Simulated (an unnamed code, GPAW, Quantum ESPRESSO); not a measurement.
# Bands by layer and vacuum level of monolayer VO2, part 6 of 7

How far below the vacuum do the levels of monolayer VO2 lie, and where along the normal do they sit?

unnamed code, Quantum ESPRESSO 7.5 and GPAW 26.7.0; DFT, PBEsol+U, plane-wave PAW, default files, scalar-relativistic (the session's first sound run).

So far, gap on the k-mesh (eV): step 3 (relaxation, PBEsol+U) 0.990; step 4 (layer-resolved bands, DOS and potential, PBEsol+U) 0.985; step 5 (the same cell in Quantum ESPRESSO) 0.935.

## (8) Quantum ESPRESSO: bands

Level of this step: DFT, PBEsol+U, plane waves, ultrasoft GBRV pseudopotentials, scalar-relativistic (Quantum ESPRESSO).

The bands are solved at chosen points on the fixed potential, and their plane-wave coefficients give each state's share by layer.

Input file bands.in:

```
&control
  calculation = 'bands'
  prefix = 'pes'
  outdir = './tmp'
  pseudo_dir = './pp'
  verbosity = 'high'
/
&system
  ibrav = 0
  nat = 3
  ntyp = 2
  ecutwfc = 40.0
  ecutrho = 200.0
  occupations = 'smearing'
  nbnd = 21
  smearing = 'fd'
  degauss = 0.00147
  nspin = 2
  starting_magnetization(2) = 0.154
/
&electrons
  conv_thr = 1.8e-08
  mixing_beta = 0.3
  electron_maxstep = 120
  mixing_mode = 'local-TF'
  diago_full_acc = .true.
/
ATOMIC_SPECIES
O 15.9990 o_pbesol_v1.2.uspp.F.UPF
V 50.9415 v_pbesol_v1.4.uspp.F.UPF
CELL_PARAMETERS angstrom
 2.943202433 -0.000000000 0.000000000
 1.344997885 2.617903981 0.000000000
 0.000000000 0.000000000 16.931666575
ATOMIC_POSITIONS crystal
O 0.366418986 0.366418986 0.554490087
V 0.690911298 0.690911298 0.500000000
O 0.015403611 0.015403611 0.445509913
K_POINTS crystal
48
 0.50000000 0.00000000 0.00000000 1
 0.45833333 0.00000000 0.00000000 1
 0.41666667 0.00000000 0.00000000 1
 0.37500000 0.00000000 0.00000000 1
 0.33333333 0.00000000 0.00000000 1
 0.29166667 0.00000000 0.00000000 1
 ! [... 40 more points ...]
 0.04545455 -0.04545455 0.00000000 1
 0.02272727 -0.02272727 0.00000000 1
HUBBARD (ortho-atomic)
U V-3d 3.25
```

On the command line:

```sh
$ OMP_NUM_THREADS=1 mpirun -n 4 pw.x -nk 4 -in bands.in > bands.out
```

What it wrote:

```text
[banner, memory and clock lines left out]
Program PWSCF v.7.5 starts

          URL

     Atomic positions and unit cell read from directory:
     ./tmp/pes.save/

     G-vector sticks info

     bravais-lattice index     =            0
     lattice parameter (alat)  =       5.5618  a.u.
     unit-cell volume          =     880.3800 (a.u.)^3
     number of atoms/cell      =            3
     number of atomic types    =            2
     number of electrons       =        25.00
     number of Kohn-Sham states=           21
     kinetic-energy cutoff     =      40.0000  Ry
     charge density cutoff     =     200.0000  Ry
     Exchange-correlation= SLA  PW   PSX  PSC
                           (   1   4  10   8   0   0   0)
     Hubbard projectors: ortho-atomic
     Hubbard parameters of DFT+U (Dudarev formulation) in eV:
     U(V-3d) =  3.2500

     Internal variables: lda_plus_u =T, lda_plus_u_kind = 0

     Internal variables: orbital_resolved =F, hub_pot_fix =F, apply_U = F

     celldm(1)=   5.561847  celldm(2)=   0.000000  celldm(3)=   0.000000
     celldm(4)=   0.000000  celldm(5)=   0.000000  celldm(6)=   0.000000

     crystal axes: (cart. coord. in units of alat)
               a(1) = (   1.000000  -0.000000   0.000000 )
               a(2) = (   0.456984   0.889475   0.000000 )
               a(3) = (   0.000000   0.000000   5.752804 )

     reciprocal axes: (cart. coord. in units 2 pi/alat)
               b(1) = (  1.000000 -0.513769  0.000000 )
               b(2) = (  0.000000  1.124259 -0.000000 )
               b(3) = ( -0.000000  0.000000  0.173828 )

     PseudoPot. # 1 for O  read from file:
     ./pp/o_pbesol_v1.2.uspp.F.UPF
     Pseudo is Ultrasoft + core correction, Zval =  6.0
     Generated by new atomic code, or converted to UPF format
     Using radial grid of  737 points,  5 beta functions with:
                l(1) =   0
                l(2) =   0
                l(3) =   1
                l(4) =   1
                l(5) =   2
     Q(r) pseudized with  8 coefficients,  rinner =    0.900   0.900   0.900
                                                       0.900   0.900

     PseudoPot. # 2 for V  read from file:
     ./pp/v_pbesol_v1.4.uspp.F.UPF
     Pseudo is Ultrasoft + core correction, Zval = 13.0
     Generated by new atomic code, or converted to UPF format
     Using radial grid of  853 points,  6 beta functions with:
                l(1) =   0
                l(2) =   0
                l(3) =   1
                l(4) =   1
                l(5) =   2
                l(6) =   2
     Q(r) pseudized with  8 coefficients,  rinner =    1.100   1.100   1.100
                                                       1.100   1.100

     atomic species   valence    mass     pseudopotential
     O                 6.00    15.99900     O ( 1.00)
     V                13.00    50.94150     V ( 1.00)

     Starting magnetic structure
     atomic species   magnetization
     O               0.000
     V               0.154

     No symmetry found

                                    s                        frac. trans.

      isym =  1     identity

 cryst.   s( 1) = (     1          0          0      )
                  (     0          1          0      )
                  (     0          0          1      )

 cart.    s( 1) = (  1.0000000 -0.0000000  0.0000000 )
                  (  0.0000000  1.0000000  0.0000000 )
                  (  0.0000000  0.0000000  1.0000000 )

   Cartesian axes

     site n.     atom                  positions (alat units)
         1        O      tau(   1) = (   0.5338668   0.3259204   3.1898728  )
         2        V      tau(   2) = (   1.0066471   0.6145481   2.8764020  )
         3        O      tau(   3) = (   0.0224428   0.0137011   2.5629312  )

   Crystallographic axes

     site n.     atom                  positions (cryst. coord.)
         1        O      tau(   1) = (  0.3664190  0.3664190  0.5544901  )
         2        V      tau(   2) = (  0.6909113  0.6909113  0.5000000  )
         3        O      tau(   3) = (  0.0154036  0.0154036  0.4455099  )

     number of k points=    48  Fermi-Dirac smearing, width (Ry)=  0.0015
                       cart. coord. in units 2pi/alat
        k(    1) = (   0.5000000  -0.2568845   0.0000000), wk =   0.0208333
        k(    2) = (   0.4583333  -0.2354775   0.0000000), wk =   0.0208333
        k(    3) = (   0.4166667  -0.2140704   0.0000000), wk =   0.0208333
        k(    4) = (   0.3750000  -0.1926634   0.0000000), wk =   0.0208333
        k(    5) = (   0.3333333  -0.1712563   0.0000000), wk =   0.0208333
        k(    6) = (   0.2916667  -0.1498493   0.0000000), wk =   0.0208333
        k(    7) = (   0.2500000  -0.1284422   0.0000000), wk =   0.0208333
        k(    8) = (   0.2083333  -0.1070352   0.0000000), wk =   0.0208333
        k(    9) = (   0.1666667  -0.0856282   0.0000000), wk =   0.0208333
        k(   10) = (   0.1250000  -0.0642211   0.0000000), wk =   0.0208333
        k(   11) = (   0.0833333  -0.0428141   0.0000000), wk =   0.0208333
        k(   12) = (   0.0416667  -0.0214070   0.0000000), wk =   0.0208333
        k(   13) = (   0.0000000   0.0000000   0.0000000), wk =   0.0208333
        k(   14) = (   0.0357143   0.0218032   0.0000000), wk =   0.0208333
        k(   15) = (   0.0714286   0.0436064   0.0000000), wk =   0.0208333
        k(   16) = (   0.1071429   0.0654097   0.0000000), wk =   0.0208333
[...]
cryst. coord.
[...]
k(   41) = (   0.1818182  -0.1818182   0.0000000), wk =   0.0208333
        k(   42) = (   0.1590909  -0.1590909   0.0000000), wk =   0.0208333
        k(   43) = (   0.1363636  -0.1363636   0.0000000), wk =   0.0208333
        k(   44) = (   0.1136364  -0.1136364   0.0000000), wk =   0.0208333
        k(   45) = (   0.0909091  -0.0909091   0.0000000), wk =   0.0208333
        k(   46) = (   0.0681818  -0.0681818   0.0000000), wk =   0.0208333
        k(   47) = (   0.0454546  -0.0454546   0.0000000), wk =   0.0208333
        k(   48) = (   0.0227273  -0.0227273   0.0000000), wk =   0.0208333

     Dense  grid:    42145 G-vectors     FFT dimensions: (  25,  25, 150)

     Smooth grid:    30057 G-vectors     FFT dimensions: (  24,  24, 135)

[...]
Number of occupied Hubbard levels =    3.1789

     Atomic wfc used for Hubbard projectors are orthogonalized

     Starting wfcs are   18 randomized atomic wfcs +    3 random wfcs

     Band Structure Calculation
     Davidson diagonalization with overlap

     Computing kpt #:     1  of    24 on this pool

     Computing kpt #:     2  of    24 on this pool

     Computing kpt #:     3  of    24 on this pool

     Computing kpt #:     4  of    24 on this pool

     Computing kpt #:     5  of    24 on this pool

     Computing kpt #:     6  of    24 on this pool

     Computing kpt #:     7  of    24 on this pool

     Computing kpt #:     8  of    24 on this pool

     Computing kpt #:     9  of    24 on this pool

     Computing kpt #:    10  of    24 on this pool

     Computing kpt #:    11  of    24 on this pool

     Computing kpt #:    12  of    24 on this pool

     Computing kpt #:    13  of    24 on this pool

     Computing kpt #:    14  of    24 on this pool

     Computing kpt #:    15  of    24 on this pool

     Computing kpt #:    16  of    24 on this pool

     Computing kpt #:    17  of    24 on this pool

     Computing kpt #:    18  of    24 on this pool

     Computing kpt #:    19  of    24 on this pool

     Computing kpt #:    20  of    24 on this pool

     Computing kpt #:    21  of    24 on this pool

     Computing kpt #:    22  of    24 on this pool

     Computing kpt #:    23  of    24 on this pool

     Computing kpt #:    24  of    24 on this pool

     ethr =  7.20E-11,  avg # of iterations = 32.9

     End of band structure calculation

 ------ SPIN UP ------------

          k = 0.5000-0.2569 0.0000 (  3770 PWs)   bands (ev):

   -68.8557 -43.0760 -42.7728 -42.5882 -20.8295 -20.4079  -9.2531  -7.6790
    -7.4576  -6.2677  -5.8217  -4.9691  -4.4785  -2.0412  -1.6418   0.5490
[...]
k = 0.4583-0.2355 0.0000 (  3773 PWs)   bands (ev):

   -68.8564 -43.0722 -42.7712 -42.5884 -20.8471 -20.4076  -9.2130  -7.6919
    -7.4889  -6.3132  -5.8416  -4.9581  -4.3810  -2.0283  -1.6403   0.5257
[...]
k = 0.4167-0.2141 0.0000 (  3764 PWs)   bands (ev):

   -68.8582 -43.0613 -42.7663 -42.5888 -20.9031 -20.4013  -9.0999  -7.7396
    -7.5537  -6.4544  -5.8805  -4.8775  -4.1689  -1.9971  -1.6322   0.4627
[...]
k = 0.3750-0.1927 0.0000 (  3770 PWs)   bands (ev):

   -68.8612 -43.0447 -42.7579 -42.5893 -21.0009 -20.3807  -8.9382  -7.8242
    -7.6083  -6.6635  -5.9040  -4.7259  -3.9361  -1.9680  -1.6079   0.3799
[...]
k = 0.3333-0.1713 0.0000 (  3774 PWs)   bands (ev):

   -68.8650 -43.0246 -42.7455 -42.5897 -21.1357 -20.3433  -8.7755  -7.9121
    -7.6492  -6.8688  -5.8906  -4.5610  -3.7301  -1.9603  -1.5619   0.3087
[...]
k = 0.2917-0.1498 0.0000 (  3779 PWs)   bands (ev):

   -68.8695 -43.0036 -42.7287 -42.5899 -21.2954 -20.2924  -8.6702  -7.9945
    -7.6982  -6.9588  -5.8274  -4.4386  -3.5783  -1.9790  -1.5034   0.2865
[...]
k = 0.2500-0.1284 0.0000 (  3790 PWs)   bands (ev):

   -68.8744 -42.9841 -42.7078 -42.5897 -21.4663 -20.2336  -8.6353  -8.0960
    -7.8119  -6.8169  -5.7102  -4.3943  -3.4980  -2.0206  -1.4484   0.3447
[...]
k = 0.2083-0.1070 0.0000 (  3784 PWs)   bands (ev):

   -68.8793 -42.9680 -42.6837 -42.5891 -21.6350 -20.1728  -8.6361  -8.2158
    -7.9729  -6.4862  -5.5428  -4.4368  -3.4970  -2.0840  -1.4054   0.4925
[...]
k = 0.1667-0.0856 0.0000 (  3780 PWs)   bands (ev):

[...]
k = 0.1250-0.0642 0.0000 (  3781 PWs)   bands (ev):

[...]
k = 0.0833-0.0428 0.0000 (  3785 PWs)   bands (ev):

[...]
k = 0.0417-0.0214 0.0000 (  3770 PWs)   bands (ev):

[...]
k = 0.0000 0.0000 0.0000 (  3777 PWs)   bands (ev):

[...]
k = 0.0357 0.0218 0.0000 (  3771 PWs)   bands (ev):

[...]
k = 0.0714 0.0436 0.0000 (  3773 PWs)   bands (ev):

[...]
k = 0.1071 0.0654 0.0000 (  3779 PWs)   bands (ev):

[...]
k = 0.1429 0.0872 0.0000 (  3785 PWs)   bands (ev):

[...]
k = 0.1786 0.1090 0.0000 (  3771 PWs)   bands (ev):

[...]
k = 0.2143 0.1308 0.0000 (  3753 PWs)   bands (ev):

[...]
k = 0.2500 0.1526 0.0000 (  3746 PWs)   bands (ev):

[...]
k = 0.2857 0.1744 0.0000 (  3758 PWs)   bands (ev):

[...]
k = 0.3214 0.1962 0.0000 (  3752 PWs)   bands (ev):

[...]
k = 0.3571 0.2180 0.0000 (  3756 PWs)   bands (ev):

[...]
k = 0.3929 0.2398 0.0000 (  3740 PWs)   bands (ev):

[...]
k = 0.4286 0.2616 0.0000 (  3734 PWs)   bands (ev):

[...]
k = 0.4643 0.2834 0.0000 (  3752 PWs)   bands (ev):

[...]
k = 0.5000 0.3052 0.0000 (  3724 PWs)   bands (ev):

[...]
k = 0.4773-0.7818 0.0000 (  3714 PWs)   bands (ev):

[...]
k = 0.4545-0.7446 0.0000 (  3732 PWs)   bands (ev):

[...]
k = 0.4318-0.7073 0.0000 (  3738 PWs)   bands (ev):

[...]
k = 0.4091-0.6701 0.0000 (  3744 PWs)   bands (ev):

[...]
------ SPIN DOWN ----------

[...]
k = 0.0000 0.0000 0.0000 (  3777 PWs)   bands (ev):

[...]
k = 0.2500 0.1526 0.0000 (  3746 PWs)   bands (ev):

[...]
k = 0.2857 0.1744 0.0000 (  3758 PWs)   bands (ev):

[...]
k = 0.3214 0.1962 0.0000 (  3752 PWs)   bands (ev):

[...]
k = 0.3571 0.2180 0.0000 (  3756 PWs)   bands (ev):

[...]
k = 0.3929 0.2398 0.0000 (  3740 PWs)   bands (ev):

[...]
k = 0.4286 0.2616 0.0000 (  3734 PWs)   bands (ev):

[...]
k = 0.4643 0.2834 0.0000 (  3752 PWs)   bands (ev):

[...]
k = 0.5000 0.3052 0.0000 (  3724 PWs)   bands (ev):

[...]
k = 0.1818-0.2978 0.0000 (  3808 PWs)   bands (ev):

[...]
1.6573   5.2971   5.5163   6.1094   7.2123

          k = 0.1591-0.2606 0.0000 (  3808 PWs)   bands (ev):

[...]
1.7041   4.8022   5.0840   5.6110   6.7808

          k = 0.1364-0.2234 0.0000 (  3788 PWs)   bands (ev):

[...]
1.7784   4.3628   4.7025   5.1687   6.4020

          k = 0.1136-0.1861 0.0000 (  3782 PWs)   bands (ev):

[...]
1.8738   3.9804   4.3725   4.7855   6.0740

          k = 0.0909-0.1489 0.0000 (  3782 PWs)   bands (ev):

   -67.7434 -42.3233 -41.3856 -41.1061 -21.8545 -20.1597  -8.3092  -8.1369
    -7.6654  -5.5105  -5.1709  -4.6190  -1.3722  -0.9292   0.6127   1.3784
     1.9723   3.6588   4.0951   4.4662   5.7959

          k = 0.0682-0.1117 0.0000 (  3793 PWs)   bands (ev):

   -67.7464 -42.3174 -41.3600 -41.1077 -21.9627 -20.1227  -8.2779  -8.1947
    -7.7397  -5.2226  -5.0171  -4.7391  -1.4942  -0.9813   0.5890   1.5732
     2.0544   3.4044   3.8718   4.2152   5.5687

          k = 0.0455-0.0745 0.0000 (  3785 PWs)   bands (ev):

   -67.7487 -42.3131 -41.3401 -41.1091 -22.0438 -20.0947  -8.2415  -8.2413
    -7.8006  -4.9902  -4.9696  -4.7532  -1.5938  -1.0358   0.5560   1.7572
     2.1082   3.2242   3.7047   4.0359   5.3962

          k = 0.0227-0.0372 0.0000 (  3779 PWs)   bands (ev):

   -67.7501 -42.3106 -41.3275 -41.1100 -22.0940 -20.0773  -8.2715  -8.2119
    -7.8402  -5.0526  -4.7940  -4.6882  -1.6598  -1.0793   0.5285   1.8923
     2.1341   3.1198   3.5991   3.9290   5.2864

     XML data file, pseudopotentials, collected wavefunctions

     Hubbard U routines
```

A(k,E), total, spin up over k along the path and E. Zero: valence-band maximum.

Values in eV⁻¹, 12 rows by 16 columns, each cell a mean:
```
1.17 0.96 1.26 1.46 1.48 1.40 0.97 1.16 1.44 1.46 1.35 1.09 0.99 1.02 1.43 1.42
0.57 0.80 0.49 0.12 0.12 0.40 0.85 0.64 0.33 0.34 0.49 0.76 0.85 0.80 0.29 0.11
0.34 0.51 0.74 0.78 0.80 0.89 0.98 0.52 0.30 0.35 0.64 0.89 0.83 0.51 0.63 0.77
1.49 1.35 1.08 0.79 0.78 0.95 0.90 1.35 1.54 1.50 1.22 0.97 1.03 1.36 1.18 0.73
0.16 0.39 0.63 0.47 0.42 0.26 0.34 0.22 0.18 0.17 0.13 0.11 0.13 0.26 0.38 0.51
0.88 1.17 1.07 1.27 1.30 1.14 1.05 0.90 0.91 0.90 0.87 0.66 1.11 1.55 1.30 1.43
1.14 0.61 1.01 2.14 2.23 1.47 0.74 0.92 0.95 0.95 0.87 1.21 0.81 0.38 1.29 2.10
1.59 1.03 0.93 0.26 0.18 0.93 1.13 1.47 1.38 1.50 1.88 1.78 1.47 0.96 0.84 0.18
1.24 1.31 0.47 0.14 0.14 0.28 1.27 1.78 2.18 1.84 1.01 0.79 1.19 1.33 0.27 0.13
0.84 1.57 2.10 1.89 1.82 1.80 1.31 0.50 0.20 0.44 1.09 1.59 1.66 1.97 2.21 1.86
0.85 0.64 0.51 0.78 0.85 0.80 0.83 0.76 0.41 0.62 0.83 0.56 0.34 0.26 0.44 0.81
0.08 0.06 0.06 0.06 0.07 0.06 0.07 0.20 0.54 0.33 0.08 0.05 0.05 0.05 0.06 0.07
```
Columns: k along the path (Å⁻¹) from 0 to 4.50 (not evenly spaced); rows upwards: E (eV) from -7.18 to 4.99.

Peaks of A(k,E) at the labelled points: for each region the eleven nearest the zero at most, each over 6 % of that point's highest, and the highest may be left out; weight and spread sum the levels within three half widths or 0.3 eV, so near peaks share levels. Peaks of the spectral function, the first 40 of 126 rows:

```
point  weight on  E (eV)  A (1/eV)  weight near the peak  rms spread of levels (eV)
    S      total   -3.92     6.501                     4                      0.124
    S      total   -2.74     3.337                     4                      0.173
    S      total   -2.38     5.989                     4                      0.173
    S      total   -1.52     4.367                     2                      0.042
    S      total      -1     2.579                     1                          0
    S      total    1.46     2.544                     2                        0.2
    S      total    1.84     2.684                     2                        0.2
    S      total    2.36     2.726                     2                      0.192
    S      total    2.72     2.629                     2                      0.192
    S      total    3.64     2.595                     2                      0.203
    S      total    4.04      2.66                     2                      0.203
    S        top   -5.56     0.156                 0.105                      0.115
    S        top   -3.94     0.397                 0.211                      0.093
    S        top   -2.76     0.335                 0.311                      0.172
    S        top   -2.46     0.424                 0.311                      0.172
    S        top   -1.52     0.552                 0.271                      0.042
    S        top    1.46     0.098                 0.058                      0.181
    S        top    1.84     0.059                 0.058                      0.181
    S        top    2.34     0.117                 0.054                      0.094
    S        top    4.04     0.082                 0.042                      0.162
    S        top    4.76     0.117                 0.056                       0.04
    S     middle   -3.92     2.223                  1.43                      0.132
    S     middle   -2.74     1.213                 1.328                      0.177
    S     middle    -2.4     1.917                 1.328                      0.177
    S     middle   -1.52     1.488                 0.643                      0.042
    S     middle   -0.98     1.865                 0.805                          0
    S     middle    1.46     1.687                 1.444                      0.199
    S     middle    1.84     2.047                 1.444                      0.199
    S     middle    2.36     1.703                 1.448                      0.188
    S     middle    2.72     2.172                 1.448                      0.188
    S     middle    3.64     2.092                 1.579                      0.203
    S     middle    4.04     2.001                 1.579                      0.203
    Γ      total   -5.26     3.179                     3                      0.172
    Γ      total   -4.88     6.708                     5                      0.201
    Γ      total   -4.38     3.101                     3                      0.186
    Γ      total   -1.52     5.323                     6                       0.19
    Γ      total   -1.16     8.551                     7                      0.238
    Γ      total    0.94     2.334                     1                          0
    Γ      total    1.82     2.702                     2                      0.182
    Γ      total     2.2     3.215                     3                      0.242
```

Levels are drawn here with a half width of 0.15 eV, so heights of A(k,E) don't compare between steps with other widths.

[end of part 6 of 7]

[Logs are printed without paths, hosts, clocks, repeated set-up lines and the standing remarks that a program may print on its own settings, such as how far it seeks lower states.]

[Hosts, paths, dates, database ids (printed as entryN), source tags and the programs' standing remarks are cut or masked in the printed files.]

[Maps of the electrostatic potential energy from the unnamed code leave out the sawtooth potential of an applied field or a dipole correction, so their vacuum need not be flat; work functions include it.]
